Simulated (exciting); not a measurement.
Consider RbScS2, space group R-3m.

```xyz
4
Lattice="1.9149 1.1056 7.5520 -1.9149 1.1056 7.5520 0.0000 -2.2112 7.5520" Properties=species:S:1:pos:R:3 pbc="T T T"
Rb    0.0000    0.0000    0.0000
Sc    0.0000    0.0000   11.3280
S     0.0000    0.0000   17.4879
S     0.0000    0.0000    5.1681
```

Absorber: atom 3, with 3 Sc at 2.61 Å and 3 Rb at 3.25 Å (distorted octahedral, site symmetry 3m). Method: exciting, all-electron LAPW+lo, PBEsol, exchange and screened direct term (singlet BSE), 3×3×3 shifted k points, 43 conduction bands, |G+q| up to 3 bohr⁻¹, full RPA screening with nempty = 73, Lorentzian half width 0.45 eV.

Predict the S K near-edge structure at this level.

Bound core exciton? Yes on this mesh: the first bright state (over 5 % of the brightest) lies at -0.89 eV from the Kohn–Sham onset. Maxima (height): 1.2 eV (1.00), 5.0 eV (1.00), 12.5 eV (0.33) and 16.6 eV (0.46).

Energy from the Kohn–Sham onset, core level to the lowest empty state found on the meshes used; Im ε in relative units:

```
E (eV)  Im ε
  -5.0  0.02
  -4.5  0.03
  -4.0  0.03
  -3.5  0.04
  -3.0  0.05
  -2.5  0.07
  -2.0  0.10
  -1.5  0.18
  -1.0  0.38
  -0.5  0.62
   0.0  0.75
   0.5  0.77
   1.0  0.93
   1.5  0.90
   2.0  0.63
   2.5  0.52
   3.0  0.52
   3.5  0.56
   4.0  0.64
   4.5  0.91
   5.0  1.00
   5.5  1.00
   6.0  0.92
   6.5  0.89
   7.0  0.82
   7.5  0.72
   8.0  0.66
   8.5  0.53
   9.0  0.43
   9.5  0.35
  10.0  0.30
  10.5  0.32
  11.0  0.31
  11.5  0.32
  12.0  0.33
  12.5  0.33
  13.0  0.30
  13.5  0.28
  14.0  0.29
  14.5  0.34
  15.0  0.35
  15.5  0.38
  16.0  0.42
  16.5  0.46
  17.0  0.44
  17.5  0.43
  18.0  0.36
  18.5  0.30
  19.0  0.31
  19.5  0.30
  20.0  0.28
  20.5  0.29
```

A mesh of 27 points doesn't converge binding energies, and fine structure above the first lines is partly noise of the mesh. Exchange and the short-range direct term aren't converged in the kernel cutoff. The zero comes from the shifted mesh, which comes near the band minimum without meeting it. The Kohn–Sham onset, 2395 eV, is no photon energy (tabulated edge of the element: 2472 eV): the scale needs a rigid shift. No quasiparticle correction widens the gap or stretches the bands. Vibrations and energy-dependent lifetimes are left out. The structure is a published determination, not relaxed.

Wall times in the study that this comes from, which may hold more runs than are used here (exciting, PBEsol, LAPW, RbScS2, 4 atoms, k-mesh 3×3×3), all on 2 MPI ranks of Arm Neoverse V2, shared host:

| run | empty bands | runs | wall time |
| --- | --- | --- | --- |
| SCF | – | 2 | 33 to 34 s each |
| core-level BSE | 43 | 1 | 22 min |

Each time is that of one step. Some steps read the files of earlier runs, which need not all be listed here.

[Banner, clock and machine lines of the logs are left out without a mark of their own.]

[Logs are printed without paths, hosts, clocks, repeated set-up lines and the standing remarks that a program may print on its own settings, such as how far it seeks lower states.]

[Hosts, paths, dates, database ids (printed as entryN), source tags and the programs' standing remarks are cut or masked in the printed files.]
